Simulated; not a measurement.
## Cu2O (Cuprite, Pn-3m): top mode with the field, highest of q along x, y and z against volume, fitted and tested on a withheld row

The database entry behind the starting cell differs from later determinations by our own check (0.1 to 0.3 % short, probably kX units), so it need not match the best structure at ambient conditions.

System: Cu2O (Cuprite, Pn-3m), 2 O and 4 Cu in the cell. From the study “Phonons of Cu2O (Cuprite, Pn-3m) against volume”.

Method: DFT PBEsol, scalar-relativistic, plane waves, PAW; PAW set soft_1. Settings shared by all rows: cutoff 420 eV, 8×8×8 k-mesh. With the field response the log warns that the k mesh is coarse for the force constants too, so the frequencies are to be taken as unconverged. These are harmonic frequencies at zero temperature: anharmonic shifts, linewidths and thermal expansion are left out. The PAW files were made for PBE; the program adapts parts of them to the functional of the run, but their partial waves stay those of PBE, an approximation that was not tested in this session. Only the zone centre was solved, so an instability at another wavevector cannot show here.

Each row is one cell with its response, relaxed at fixed volume as far as symmetry leaves anything free; energies are extrapolated to zero smearing, and E0 is that at rest; shape and atoms are relaxed in each cell where symmetry leaves them free.

The table, with one value held back:

| volume (Å³/atom) | top mode with the field, highest of q along x, y and z (cm⁻¹) |
| --- | --- |
| 11.289 | 787.5 |
| 11.54 | 761.8 |
| 11.791 | 737.2 |
| 12.042 | 713.8 |
| 12.293 | 691.3 |
| 12.418 | 680.4 |
| 12.544 | 669.8 |
| 12.795 | 649.2 |
| 13.046 | 629.6 |
| 13.296 | ? |

**Question.** What top mode with the field, highest of q along x, y and z should the row at volume = 13.296 Å³/atom hold? Fit a suitable law to the other rows.

**Law.** A mode with a constant Grüneisen parameter γ obeys ln ω = const − γ ln V, a straight line in u = ln(V/12.418). In symbols, ln ω = c0 + c1 u, with top mode with the field, highest of q along x, y and z in cm⁻¹.

**Fit.** Least squares on 9 rows: the means are -0.0191092 for u and 6.55191 for ln ω; the sums about the means are Sxx = 0.0183384 and Sxy = -0.0283791. So c1 = Sxy/Sxx = -1.5475 and c0 = 6.55191 − c1 × (-0.0191092) = 6.5223.

| volume (Å³/atom) | u | ln ω | computed | fit | computed − fit |
| --- | --- | --- | --- | --- | --- |
| 11.289 | -0.095318 | 6.6689 | 787.5 | 788.24 | -0.74 |
| 11.54 | -0.073328 | 6.6357 | 761.8 | 761.87 | -0.07 |
| 11.791 | -0.051811 | 6.6029 | 737.2 | 736.92 | 0.28 |
| 12.042 | -0.030746 | 6.5706 | 713.8 | 713.28 | 0.52 |
| 12.293 | -0.010117 | 6.5386 | 691.3 | 690.87 | 0.43 |
| 12.418 | 0 | 6.5227 | 680.4 | 680.14 | 0.26 |
| 12.544 | 0.010095 | 6.5070 | 669.8 | 669.60 | 0.20 |
| 12.795 | 0.029907 | 6.4757 | 649.2 | 649.38 | -0.18 |
| 13.046 | 0.049335 | 6.4451 | 629.6 | 630.15 | -0.55 |

The slope gives γ = −c1 = 1.55: the frequency falls as the cell expands.

**Prediction.** At volume = 13.296 Å³/atom, u = 0.068316, the fit gives ln ω = 6.4166, so the law predicts 611.91 cm⁻¹. The computed value is 610.6 cm⁻¹, 1.31 below the prediction (0.2 % of it). The row lies beyond the fitted rows, so this is an extrapolation.

Measured cost of this study's runs, whether or not they are used above (PBEsol, Cu2O, 6 atoms, k-mesh 8×8×8, cutoff 420 eV), all on 4 threads of Arm Neoverse V1, shared host:

| run | runs | wall time |
| --- | --- | --- |
| cell relaxation | 2 | 6.2 to 20 s each |
| DFPT phonons and Raman tensors | 1 | 9.2 min |
| SCF | 9 | 2.4 to 2.7 s each |
| DFPT phonons | 9 | 2.2 to 2.5 min each |

[Hosts, paths, dates, database ids (printed as entryN), source tags and the programs' standing remarks are cut or masked in the printed files.]
